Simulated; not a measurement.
# V_Mg (+1) in a 72-atom cell of MgF2 (P4_2/mnm)

How does the lattice of MgF2 (P4_2/mnm) respond to V_Mg at charge +1, and which states lie at the filling edge? The model is a cell of 72 host atoms with 1 Mg taken out.

Method: plane-wave PAW DFT, PBEsol; relaxation and single points of a defect supercell at fixed charge in a uniform background.

## Step 1: The structure

The cell holds 71 atoms: 23 Mg and 48 F. Its edges and angles: a = 9.000 Å, b = 9.000 Å, c = 8.915 Å, α = 90.0°, β = 90.0°, γ = 90.0°. It derives from MgF2 (space group P4_2/mnm). Nearest the centre at fractional (0.500, 0.500, 0.667): F15 at 1.93 Å, F70 at 1.93 Å, F48 at 1.94 Å, F28 at 1.94 Å, F54 at 1.94 Å, F34 at 1.94 Å, Mg62 at 2.97 Å, Mg56 at 2.97 Å. The cell carries charge +1.

As a file:

```xyz
71
Lattice="9.0004 0.0000 0.0000 0.0000 9.0004 0.0000 0.0000 0.0000 8.9152" Properties=species:S:1:pos:R:3 pbc="T T T"
Mg    2.2501    2.2501    1.4859
Mg    0.0000    0.0000    0.0000
F     3.1345    3.1345    0.0000
F     3.6157    0.8845    1.4859
F     1.3656    1.3656    0.0000
F     0.8845    3.6157    1.4859
Mg    2.2501    2.2501    4.4576
Mg    0.0000    0.0000    2.9717
F     3.1345    3.1345    2.9717
F     3.6157    0.8845    4.4576
F     1.3656    1.3656    2.9717
F     0.8845    3.6157    4.4576
Mg    2.2501    2.2501    7.4293
Mg    0.0000    0.0000    5.9435
F     3.1345    3.1345    5.9435
F     3.6157    0.8845    7.4293
F     1.3656    1.3656    5.9435
F     0.8845    3.6157    7.4293
Mg    2.2501    6.7503    1.4859
Mg    0.0000    4.5002    0.0000
F     3.1345    7.6347    0.0000
F     3.6157    5.3846    1.4859
F     1.3656    5.8658    0.0000
F     0.8845    8.1159    1.4859
Mg    2.2501    6.7503    4.4576
Mg    0.0000    4.5002    2.9717
F     3.1345    7.6347    2.9717
F     3.6157    5.3846    4.4576
F     1.3656    5.8658    2.9717
F     0.8845    8.1159    4.4576
Mg    2.2501    6.7503    7.4293
Mg    0.0000    4.5002    5.9435
F     3.1345    7.6347    5.9435
F     3.6157    5.3846    7.4293
F     1.3656    5.8658    5.9435
F     0.8845    8.1159    7.4293
Mg    6.7503    2.2501    1.4859
Mg    4.5002    0.0000    0.0000
F     7.6347    3.1345    0.0000
F     8.1159    0.8845    1.4859
F     5.8658    1.3656    0.0000
F     5.3846    3.6157    1.4859
Mg    6.7503    2.2501    4.4576
Mg    4.5002    0.0000    2.9717
F     7.6347    3.1345    2.9717
F     8.1159    0.8845    4.4576
F     5.8658    1.3656    2.9717
F     5.3846    3.6157    4.4576
Mg    6.7503    2.2501    7.4293
Mg    4.5002    0.0000    5.9435
F     7.6347    3.1345    5.9435
F     8.1159    0.8845    7.4293
F     5.8658    1.3656    5.9435
F     5.3846    3.6157    7.4293
Mg    6.7503    6.7503    1.4859
Mg    4.5002    4.5002    0.0000
F     7.6347    7.6347    0.0000
F     8.1159    5.3846    1.4859
F     5.8658    5.8658    0.0000
F     5.3846    8.1159    1.4859
Mg    6.7503    6.7503    4.4576
Mg    4.5002    4.5002    2.9717
F     7.6347    7.6347    2.9717
F     8.1159    5.3846    4.4576
F     5.8658    5.8658    2.9717
F     5.3846    8.1159    4.4576
Mg    6.7503    6.7503    7.4293
F     7.6347    7.6347    5.9435
F     8.1159    5.3846    7.4293
F     5.8658    5.8658    5.9435
F     5.3846    8.1159    7.4293
```

Screening for the image-charge correction: ε∞ = (2.03, 2.03, 2.06), ε0 = (5.73, 5.73, 4.84), from a response run on this crystal (DFPT, PBEsol) at that run's own cell.

The relaxed host is scaled by −3.0 % along all axes; the dielectric constants are those of the unstrained host.

The cell's shortest repeat is 8.9 Å.

The total moment is held at 1 μB.

## Step 2: Relaxation, PBEsol

Random displacements of about 0.05 Å break the site symmetry at the start, so that the relaxation can reach a distorted minimum if there is one. Forces are taken at one point at (¼, ¼, ¼). The cell holds 1 electron fewer than the neutral one, with a uniform background that keeps it neutral on the whole. The electron count is odd, so at least one spin is unpaired; this run locks the moment at 1 μB.

qp1_M1.relax/input.yaml

```yaml
crystal:
  lattice:
    - [4.50018756, 0.0, 0.0]
    - [0.0, 4.50018756, 0.0]
    - [0.0, 0.0, 2.97173195]
  atoms:
    - { symbol: Mg, position: [0.5, 0.5, 0.5] }
    - { symbol: Mg, position: [0.0, 0.0, 0.0] }
    - { symbol: F, position: [0.69653738, 0.69653738, 0.0] }
    - { symbol: F, position: [0.80346262, 0.19653738, 0.5] }
    - { symbol: F, position: [0.30346262, 0.30346262, 0.0] }
    - { symbol: F, position: [0.19653738, 0.80346262, 0.5] }
  supercell: [2, 2, 3]
  defects: [{ vacancy: 67 }]
total_charge: 1
basis:
  ecutwfc: 420
  xc_grid: 2
hamiltonian:
  xc: pbesol
  pseudopotentials: { kind: paw, paw: { folder: soft_1 }, xc_functional: pbe }
kpoints:
  mp_grid: { grid: [1, 1, 1], shift: [0.25, 0.25, 0.25] }
magnetization:
  spin_polarized: true
  initial_magnetization: 1
  spin_locking: { lock_magnetization: hard }
scf:
  occupations: { method: fixed }
  max_iter: 80
output:
  forces: true
  charged_corrections: { epsilon: [2.03, 2.03, 2.06], static_epsilon: [5.73, 5.73, 4.84] }
relax:
  f_tol: 0.02
  max_steps: 80
  random_displacement: { amplitude: 0.05, seed: 6471 }
checkpoint:
  write: "../qp1_M1.relax.run"
  compress: false
  write_wavefunctions: true
  write_every: 100000
```

The run is started by

```bash
> dft run input.yaml --threads 4 --pin off --max-ram 15073MiB --backend cpu --events-out ev --progress --plain --runs-dir out
```

Numbers of over 12 decimals in the logs are rounded to 6 here.

What it wrote:

```text
[... repeated set-up lines and file paths are left out, and long positions are rounded to six places ...]
Engine: dft, aarch64-unknown-linux-gnu
Pseudopotentials: kind: paw
Pseudopotential: Mg, paw, valence charge 10, recommended cutoff 420 eV (normal), soft_1/Mg.paw
Pseudopotential: F, paw, valence charge 7, recommended cutoff 420 eV (normal), soft_1/F.paw
Functional definition: PBEsol
  exchange = pbesol_x
  correlation = pbesol_c
Crystal: 71 atoms, lattice volume = 722.191 Å³
Basis set: ecut = 420 eV, 14081 PW (Γ), exchange–correlation on 128×128×120 points (8 copies of the dense FFT grid, shifted against one another)
Bands: 354, of which v1, the nominal top of the filled ones, is band 283 counted from 1 (282 counted from 0)
Symmetry: 1 space group operations
k-points: 1
Non-local potential: Mg, projectors of the file, l = 0: 3, l = 1: 2, l = 2: 1
Non-local potential: F, projectors of the file, l = 0: 2, l = 1: 2, l = 2: 1
PAW form: soft (Blöchl's): semilocal exchange-correlation on the pseudo side does not see the compensation charge
PAW frozen core: Mg, regenerated for the run's functional, and the local potential with it (the file was generated under x = pbe(κ = 0.804, μ = 0.219515), c = pbe(β = 0.066725))
PAW frozen core: F, regenerated for the run's functional, and the local potential with it (the file was generated under x = pbe(κ = 0.804, μ = 0.219515), c = pbe(β = 0.066725))
PAW one-centre angular grid: Mg, 110 points (default); XC on 64 Gauss nodes
PAW one-centre angular grid: F, 110 points (default); XC on 64 Gauss nodes
Initial density: superposition of atomic densities (chi_scale 0.1, normalization cell, long waves kept (reshape's long-wave potential 0.68 eV rms))
Starting moments: Σ|m| = 1 μB on 71 of 71 sites
Initial wavefunctions: pseudopotential atomic-orbital guess
Functional: x = pbesol(κ = 0.804, μ = 0.123457), c = pbesol(β = 0.046)
SCF iter   1: F=—  HF=-82536.505864 eV  |F-HF|=—  |Δ(HF+E_count)|=         —  Δρ=6.77e-2 (↑6.11e-2 ↓6.77e-2)  dr2=9.68e1  dr2_m=4.87e-1  M=1.000 μB ∫|m|=1.067 μB  β_m=0.30  ethr=3.10e-3  ⟨swp⟩=5.0  Hψ=2100  notcnv=0  defer=138
preconditioner: auto → Resta (q_TF=auto, 2.619 Å⁻¹)  ε∞=3.0  [insulator: Δε(μ)=0.035 eV  Ē_g=19.129 eV  n_scr=218 (ndim 8)  ℏωp=27.0 eV  f_vac=0.005  ε∞_Penn≈3.0]
spin=Collinear: Resta preconditioning applied to the charge; magnetization (m = ρ↑ − ρ↓) channel mixes plain (no charge-response kernel on spin).
SCF iter   2: F=—  HF=-82518.650254 eV  |F-HF|=—  |Δ(HF+E_count)|=    1.79e1  Δρ=5.43e-2 (↑4.35e-2 ↓5.43e-2)  dr2=6.74e1  dr2_m=9.63e-1  M=1.000 μB ∫|m|=1.117 μB  β_m=0.41  ethr=3.10e-3  ⟨swp⟩=2.0  Hψ=1282  notcnv=0  defer=136
SCF iter   3: F=—  HF=-82515.144020 eV  |F-HF|=—  |Δ(HF+E_count)|=    3.51e0  Δρ=5.26e-2 (↑4.02e-2 ↓5.26e-2)  dr2=6.50e1  dr2_m=9.26e-1  M=1.000 μB ∫|m|=1.122 μB  β_m=0.42  ethr=3.10e-3  ⟨swp⟩=3.0  Hψ=1264  notcnv=0  defer=136
SCF iter   4: F=—  HF=-82517.320392 eV  |F-HF|=—  |Δ(HF+E_count)|=    2.18e0  Δρ=6.64e-2 (↑4.54e-2 ↓6.64e-2)  dr2=9.31e1  dr2_m=1.72e0  M=1.000 μB ∫|m|=1.122 μB  β_m=0.33  ethr=3.10e-3  ⟨swp⟩=3.0  Hψ=1432  notcnv=0  defer=138
SCF iter   5: F=—  HF=-82512.896482 eV  |F-HF|=—  |Δ(HF+E_count)|=    4.42e0  Δρ=5.47e-2 (↑3.65e-2 ↓5.47e-2)  dr2=6.56e1  dr2_m=1.37e0  M=1.000 μB ∫|m|=1.127 μB  β_m=0.29  ethr=3.10e-3  ⟨swp⟩=2.0  Hψ=1142  notcnv=0  defer=136
SCF iter   6: F=—  HF=-82509.795555 eV  |F-HF|=—  |Δ(HF+E_count)|=    3.10e0  Δρ=4.89e-2 (↑3.05e-2 ↓4.89e-2)  dr2=5.18e1  dr2_m=1.25e0  M=1.000 μB ∫|m|=1.160 μB  β_m=0.35  ethr=3.10e-3  ⟨swp⟩=2.0  Hψ=838  notcnv=0  defer=139
SCF iter   7: F=—  HF=-82507.706758 eV  |F-HF|=—  |Δ(HF+E_count)|=    2.09e0  Δρ=3.15e-2 (↑1.90e-2 ↓3.15e-2)  dr2=2.41e1  dr2_m=4.43e-1  M=1.000 μB ∫|m|=1.109 μB  β_m=0.44  ethr=3.10e-3  ⟨swp⟩=2.0  Hψ=952  notcnv=0  defer=139
SCF iter   8: F=—  HF=-82507.140489 eV  |F-HF|=—  |Δ(HF+E_count)|=   5.66e-1  Δρ=4.16e-2 (↑2.68e-2 ↓4.16e-2)  dr2=3.67e1  dr2_m=9.04e-1  M=1.000 μB ∫|m|=1.152 μB  β_m=0.35  ethr=3.10e-3  ⟨swp⟩=3.0  Hψ=968  notcnv=0  defer=139
SCF iter   9: F=—  HF=-82506.267323 eV  |F-HF|=—  |Δ(HF+E_count)|=   8.73e-1  Δρ=3.59e-2 (↑2.45e-2 ↓3.59e-2)  dr2=2.68e1  dr2_m=6.62e-1  M=1.000 μB ∫|m|=1.268 μB  β_m=0.54  ethr=3.10e-3  ⟨swp⟩=2.0  Hψ=760  notcnv=0  defer=139
SCF iter  10: F=—  HF=-82506.297025 eV  |F-HF|=—  |Δ(HF+E_count)|=   2.97e-2  Δρ=3.57e-2 (↑1.97e-2 ↓3.57e-2)  dr2=2.44e1  dr2_m=7.75e-1  M=1.000 μB ∫|m|=1.195 μB  β_m=0.40  ethr=3.10e-3  ⟨swp⟩=2.0  Hψ=860  notcnv=0  defer=139
SCF iter  11: F=—  HF=-82505.579167 eV  |F-HF|=—  |Δ(HF+E_count)|=   7.18e-1  Δρ=2.38e-2 (↑9.13e-3 ↓2.38e-2)  dr2=7.07e0  dr2_m=7.31e-1  M=1.000 μB ∫|m|=1.254 μB  β_m=0.36  ethr=3.10e-3  ⟨swp⟩=2.0  Hψ=669  notcnv=0  defer=139
SCF iter  12: F=—  HF=-82505.033482 eV  |F-HF|=—  |Δ(HF+E_count)|=   5.46e-1  Δρ=1.66e-2 (↑6.66e-3 ↓1.66e-2)  dr2=2.86e0  dr2_m=3.80e-1  M=1.000 μB ∫|m|=1.410 μB  β_m=0.40  ethr=1.25e-3  ⟨swp⟩=2.0  Hψ=580  notcnv=0  defer=139
SCF iter  13: F=—  HF=-82505.005144 eV  |F-HF|=—  |Δ(HF+E_count)|=   2.83e-2  Δρ=1.03e-2 (↑8.05e-3 ↓1.03e-2)  dr2=2.52e0  dr2_m=1.15e-1  M=1.000 μB ∫|m|=1.356 μB  β_m=0.38  ethr=5.06e-4  ⟨swp⟩=2.0  Hψ=580  notcnv=0  defer=139
SCF iter  14: F=—  HF=-82505.099814 eV  |F-HF|=—  |Δ(HF+E_count)|=   9.47e-2  Δρ=2.65e-2 (↑9.45e-3 ↓2.65e-2)  dr2=9.90e0  dr2_m=7.56e-1  M=1.000 μB ∫|m|=1.990 μB  β_m=0.27  ethr=4.46e-4  ⟨swp⟩=2.0  Hψ=815  notcnv=0  defer=139  recentre
SCF iter  15: F=—  HF=-82505.002106 eV  |F-HF|=—  |Δ(HF+E_count)|=   9.77e-2  Δρ=2.87e-2 (↑7.27e-3 ↓2.87e-2)  dr2=9.42e0  dr2_m=1.09e0  M=1.000 μB ∫|m|=1.801 μB  β_m=0.18  ethr=4.46e-4  ⟨swp⟩=2.0  Hψ=818  notcnv=0  defer=139
SCF iter  16: F=—  HF=-82504.948357 eV  |F-HF|=—  |Δ(HF+E_count)|=   5.37e-2  Δρ=1.71e-2 (↑4.20e-3 ↓1.71e-2)  dr2=2.74e0  dr2_m=3.55e-1  M=1.000 μB ∫|m|=1.644 μB  β_m=0.15  ethr=4.46e-4  ⟨swp⟩=2.0  Hψ=579  notcnv=0  defer=135
SCF iter  17: F=—  HF=-82504.877689 eV  |F-HF|=—  |Δ(HF+E_count)|=   7.07e-2  Δρ=1.47e-2 (↑3.35e-3 ↓1.47e-2)  dr2=1.99e0  dr2_m=3.24e-1  M=1.000 μB ∫|m|=1.689 μB  β_m=0.12  ethr=4.46e-4  ⟨swp⟩=2.0  Hψ=579  notcnv=0  defer=134
SCF iter  18: F=—  HF=-82504.862510 eV  |F-HF|=—  |Δ(HF+E_count)|=   1.52e-2  Δρ=9.54e-3 (↑3.13e-3 ↓9.54e-3)  dr2=7.15e-1  dr2_m=1.69e-1  M=1.000 μB ∫|m|=1.655 μB  β_m=0.06  ethr=3.53e-4  ⟨swp⟩=1.0  Hψ=756  notcnv=0  defer=132
SCF iter  19: F=—  HF=-82504.849347 eV  |F-HF|=—  |Δ(HF+E_count)|=   1.32e-2  Δρ=7.25e-3 (↑2.55e-3 ↓7.25e-3)  dr2=2.93e-1  dr2_m=1.11e-1  M=1.000 μB ∫|m|=1.712 μB  β_m=0.04  ethr=1.27e-4  ⟨swp⟩=1.0  Hψ=576  notcnv=0  defer=132
[...]
SCF iter  16: F=—  HF=-82506.033182 eV  |F-HF|=—  |Δ(HF+E_count)|=   1.15e-3  Δρ=3.05e-5 (↑2.09e-5 ↓3.05e-5)  dr2=5.33e-6  dr2_m=1.98e-6  M=1.000 μB ∫|m|=2.646 μB  β_m=0.24  ethr=1.60e-8  ⟨swp⟩=1.0  Hψ=642  notcnv=0  defer=132
SCF iter  17: F=—  HF=-82506.033182 eV  |F-HF|=—  |Δ(HF+E_count)|=   2.07e-7  Δρ=2.46e-5 (↑1.76e-5 ↓2.46e-5)  dr2=4.64e-6  dr2_m=1.50e-6  M=1.000 μB ∫|m|=2.646 μB  β_m=0.26  ethr=9.43e-10  ⟨swp⟩=1.5  Hψ=577  notcnv=0  defer=132
SCF iter  18: F=—  HF=-82506.033182 eV  |F-HF|=—  |Δ(HF+E_count)|=   4.50e-7  Δρ=2.79e-5 (↑1.47e-5 ↓2.79e-5)  dr2=7.59e-6  dr2_m=1.52e-6  M=1.000 μB ∫|m|=2.646 μB  β_m=0.22  ethr=8.22e-10  ⟨swp⟩=2.0  Hψ=826  notcnv=0  defer=132
SCF iter  19: F=—  HF=-82506.033182 eV  |F-HF|=—  |Δ(HF+E_count)|=   6.81e-8  Δρ=1.97e-5 (↑8.59e-6 ↓1.97e-5)  dr2=3.60e-6  dr2_m=6.86e-7  M=1.000 μB ∫|m|=2.645 μB  β_m=0.19  ethr=8.22e-10  ⟨swp⟩=1.0  Hψ=576  notcnv=0  defer=132
SCF iter  20: F=—  HF=-82506.033182 eV  |F-HF|=—  |Δ(HF+E_count)|=   3.60e-8  Δρ=6.65e-6 (↑3.11e-6 ↓6.65e-6)  dr2=2.01e-7  dr2_m=7.57e-8  M=1.000 μB ∫|m|=2.645 μB  β_m=0.29  ethr=6.37e-10  ⟨swp⟩=1.0  Hψ=576  notcnv=0  defer=132
SCF iter  21: F=—  HF=-82506.033182 eV  |F-HF|=—  |Δ(HF+E_count)|=   5.77e-8  Δρ=1.03e-5 (↑8.89e-6 ↓1.03e-5)  dr2=1.40e-6  dr2_m=2.88e-7  M=1.000 μB ∫|m|=2.645 μB  β_m=0.29  ethr=1.77e-11  ⟨swp⟩=3.5  Hψ=1799  notcnv=0
iter 22 did not close the SCF: its close was put off for a magnetic moment that had not settled (scf_convergence_deferred on its scf_iter line)
SCF iter  22: F=-82506.033182 eV  HF=-82506.033182 eV  |F-HF|=1.21e-8  |Δ(HF+E_count)|=   3.97e-8  Δρ=1.88e-6 (↑1.19e-6 ↓1.88e-6)  dr2=2.31e-8  dr2_m=6.72e-9  M=1.000 μB ∫|m|=2.645 μB  β_m=0.33  ethr=1.77e-11  ⟨swp⟩=2.0  Hψ=1646  notcnv=0
SCF iter  23: F=—  HF=-82506.033182 eV  |F-HF|=—  |Δ(HF+E_count)|=   2.78e-9  Δρ=3.44e-6 (↑1.80e-6 ↓3.44e-6)  dr2=1.14e-7  dr2_m=2.40e-8  M=1.000 μB ∫|m|=2.645 μB  β_m=0.28  ethr=4.09e-12  ⟨swp⟩=2.0  Hψ=862  notcnv=0  defer=132  recentre
iter 24 did not close the SCF: its close was put off for a magnetic moment that had not settled (scf_convergence_deferred on its scf_iter line)
SCF iter  24: F=-82506.033182 eV  HF=-82506.033182 eV  |F-HF|=4.08e-8  |Δ(HF+E_count)|=  5.38e-10  Δρ=1.92e-6 (↑1.92e-6 ↓1.79e-6)  dr2=4.96e-8  dr2_m=1.03e-8  M=1.000 μB ∫|m|=2.645 μB  β_m=0.20  ethr=4.09e-12  ⟨swp⟩=1.0  Hψ=1575  notcnv=0
SCF iter  25: F=-82506.033182 eV  HF=-82506.033182 eV  |F-HF|=2.65e-9  |Δ(HF+E_count)|=  8.59e-10  Δρ=6.32e-7 (↑5.99e-7 ↓6.32e-7)  dr2=4.15e-9  dr2_m=1.22e-9  M=1.000 μB ∫|m|=2.645 μB  ethr=4.09e-12  ⟨swp⟩=1.0  Hψ=1292  notcnv=0
SCF 15 converged in 25 iterations: F = -82506.033182 eV  dr2 = 4.15e-9
relax step  15: F+E_penalty+E_count = -82506.03318235 eV  Δ(F+E_penalty+E_count) = -4.194e-4 eV  max|allowed force component| = 1.426e-2 eV/Å  Δτ_max = 0.0118 Å  (25 SCF iters, accepted)
NSCF: frozen V_eff on 1 k-points
the band table was solved once a step of the walk had ended and its energy, with any forces and stress, was formed, with the checks that follow a solve (2951 applications of the Hamiltonian). They found nothing against the state; [...]
SCF converged after 25 iterations
Stability checked in part: among states of this total moment the steps that led to this state did not find it unstable. No probe was made; neither looks for a lower state of another moment (fixed_total_moment; see scf.lower_state_search)
Magnetization: 1.0000 μB (283.0000 up, 282.0000 down)
Absolute magnetization: 2.6517 μB (∫|ρ↑−ρ↓|, with the PAW one-centre terms)
Spin contamination: 0.8861 ħ² per cell (⟨S²⟩ above its minimum at these occupations)
Per-site moments (μB) at R_I (Å): [(7.977959736039521e-5, 0.796196), (0.000144359, 0.796156), (0.012057, 0.795523), [... 68 left out ...]
Free energy (F): -82506.033182 eV
Harris-Foulkes:  -82506.033182 eV  (|F-HF|=2.65e-9)
Internal energy: -82506.033182 eV  (E = F + TS)
E sigma→0 (E₀):  -82506.033182 eV
Fermi energy:    2.673360 (↑ 2.572655, ↓ 2.697602) eV
--- Per-component energies (eV) ---
  E_band       = -9195.816891
  E_kinetic    = 11197.168007
  E_local      = -63326.339868  (includes V_loc(G=0)·N_el)
  E_nonlocal   = 8699.729850
  E_hartree    = 22104.142167
  E_xc         = -4280.552555
  E_vxc        = -5529.466708  (∫ρ·V_xc dr)
  E_paw        = -16174.348674  (= ΣΔE_a)
  E_vpaw       = -4445.218022  (= ΣTr[D̂ρ^β])
  E_aug_tail   = 0.024798  (compensation charges beyond the density's cutoff)
  E_ewald      = -40729.247989
  E_core_change = 3.391081  (= ΣΔE_core)
  E_smearing   = -0.000000  (= −TS)
  E_closure    = -0.000000  (closes the sum)
  E_deformation_potential = 13.723886  (in the stress; not in F)
  Σ components = -82506.033182   (vs F -82506.033182, Δ=0.00e0)
--- Forces (eV/Å), atoms counted from 1 ---
  atom   1  Mg    -0.00298119     0.00332719    -0.00010014
  atom   2  Mg     0.00149449     0.00018827     0.00543787
  [... 12 atoms left out ...]
  atom  15  F      0.00383549     0.00288411     0.00468517
  [... 12 atoms left out ...]
  atom  28  F     -0.00508720     0.00936763     0.00749073
  [... 4 atoms left out ...]
  atom  33  F     -0.00435456    -0.00523520     0.00176545
  atom  34  F     -0.00179692    -0.00069049     0.00551201
  atom  35  F      0.00608468     0.00378237     0.00060809
  [... 12 atoms left out ...]
  atom  48  F      0.00787158    -0.00283099    -0.00028229
  [... 5 atoms left out ...]
  atom  54  F     -0.01047299     0.01426097     0.00653809
  [... 1 atom left out ...]
  atom  56  Mg     0.00209903    -0.00254753    -0.01031416
  [... 5 atoms left out ...]
  atom  62  Mg     0.00016698    -0.00654760    -0.00429736
  [... 7 atoms left out ...]
  atom  70  F     -0.00189135     0.00013148    -0.00035410
  [... 1 atom left out ...]
  max |Σ_I F_I| component: 1.44e-5 eV/Å
--- Charged-cell corrections in eV (Makov–Payne, q = +1.000 e, ε = [5.730, 5.730, 4.840]) ---
  F (periodic)     = -82506.033182  (uncorrected; the corrections below are reported, never added to it)
  E_corr1          = +0.419559  (monopole, q²α_M/2ε̄L, of the cell on which ε is isotropic)
  F Makov-Payne    = -82505.613623  (F + E_corr1; no measured alignment; for a localised charge, not one spread in a band: unchecked)
  no potential alignment in this run, which stands beside a crystal: run the host's input off dft write-host-input, and read the two finished runs by dft place-levels (neither reads a slab, a wire or a sheet, whose cell leaves a vacuum)
--- Band table (eV) ---
  k-point 0 ↑: bands = ["-67.3579", "-67.3520", "-67.3444", "-67.3187", [... 346 left out ...] "19.2095", "19.2558", "19.2840", "19.3068"]
  k-point 0 ↓: bands = ["-67.3582", "-67.3520", "-67.3444", "-67.3192", [... 346 left out ...] "19.2133", "19.2640", "19.2847", "19.3137"]
--- Relaxed structure (15 steps of the walk, 11 accepted, 0 SCFs on fresh bases) ---
  F+E_penalty+E_count = -82506.03318235 eV   max|allowed force component| = 1.426e-2 eV/Å
  atoms:
    - { symbol: Mg, position: [0.248172, 0.249013, 0.164638] }
    - { symbol: Mg, position: [0.002104, 0.001361, -0.000263] }
    [... 12 atoms left out ...]
    - { symbol: F, position: [0.352666, 0.366796, 0.655457] }
    [... 12 atoms left out ...]
    - { symbol: F, position: [0.415057, 0.623248, 0.491788] }
    [... 4 atoms left out ...]
    - { symbol: F, position: [0.336237, 0.863447, 0.665060] }
    - { symbol: F, position: [0.416887, 0.615187, 0.834402] }
    - { symbol: F, position: [0.158950, 0.642968, 0.665457] }
    [... 12 atoms left out ...]
    - { symbol: F, position: [0.579478, 0.383983, 0.505869] }
    [... 5 atoms left out ...]
    - { symbol: F, position: [0.584068, 0.381706, 0.837490] }
    [... 1 atom left out ...]
    - { symbol: Mg, position: [0.502503, 0.500645, -0.004006] }
    [... 5 atoms left out ...]
    - { symbol: Mg, position: [0.498342, 0.497520, 0.338838] }
    [... 7 atoms left out ...]
    - { symbol: F, position: [0.650426, 0.634904, 0.677183] }
    [... 1 atom left out ...]
```

Elapsed: 13 min, on 4 threads of Arm Neoverse V2, shared host; peak memory 2.9 GiB.

The steps of the relaxation:

| step | energy less that of the first step (eV) | largest force component (eV/Å) |
| --- | --- | --- |
| 1 | 0.0000 | 1.3402 |
| 2 | -0.5127 | 0.9775 |
| 3 | -1.0749 | 0.0882 |
| 4 | -1.0482 | 0.1198 |
| 5 | -1.0850 | 0.0263 |
| 6 | -1.0849 | 0.1231 |
| 7 | -1.0938 | 0.0301 |
| 8 | -1.1015 | 0.0415 |
| 9 | -1.1071 | 0.0733 |
| 10 | -1.1103 | 0.0417 |
| 11 | -1.1120 | 0.0444 |
| 12 | -1.1087 | 0.0839 |
| 13 | -1.1135 | 0.0271 |
| 14 | -1.0992 | 0.1020 |
| 15 | -1.1139 | 0.0143 |

Relaxation steps 4, 6, 12, 14 were tried and not accepted.

The atoms that moved most (Å, from the sites as typed, ahead of the random displacement, the mean shift of all atoms taken out):

| atom | dx | dy | dz | length |
| --- | --- | --- | --- | --- |
| F28 | 0.119 | 0.225 | -0.076 | 0.266 |
| F48 | -0.170 | -0.159 | 0.050 | 0.238 |
| F54 | -0.129 | -0.180 | 0.035 | 0.224 |
| F34 | 0.136 | 0.153 | 0.007 | 0.204 |
| F15 | 0.039 | 0.167 | -0.102 | 0.200 |
| F70 | -0.012 | -0.151 | 0.091 | 0.177 |
| F33 | -0.109 | 0.137 | -0.017 | 0.176 |
| F53 | 0.099 | -0.142 | 0.009 | 0.174 |

The largest force component ends at 0.0143 eV/Å, within the tolerance of 0.02 eV/Å. The energy fell by 1.11 eV, counted from the randomly displaced start.

The atoms nearest to the centre after the run:

| atom | distance (Å) |
| --- | --- |
| F15 | 1.790 |
| F70 | 1.821 |
| F48 | 1.912 |
| F34 | 1.967 |
| F54 | 2.006 |
| F28 | 2.061 |
| Mg62 | 2.923 |
| Mg56 | 2.936 |

[end of part 1 of 2]

[Logs are printed without paths, hosts, clocks, repeated set-up lines and the standing remarks that a program may print on its own settings, such as how far it seeks lower states.]

[Hosts, paths, dates, database ids (printed as entryN), source tags and the programs' standing remarks are cut or masked in the printed files.]

[A defect's name tells the site on which it was built; relaxed atoms can leave that site.]

[For some hosts the program warned that the k-mesh of the response run may be too coarse for force constants and the static dielectric constant; such warnings are not shown here.]
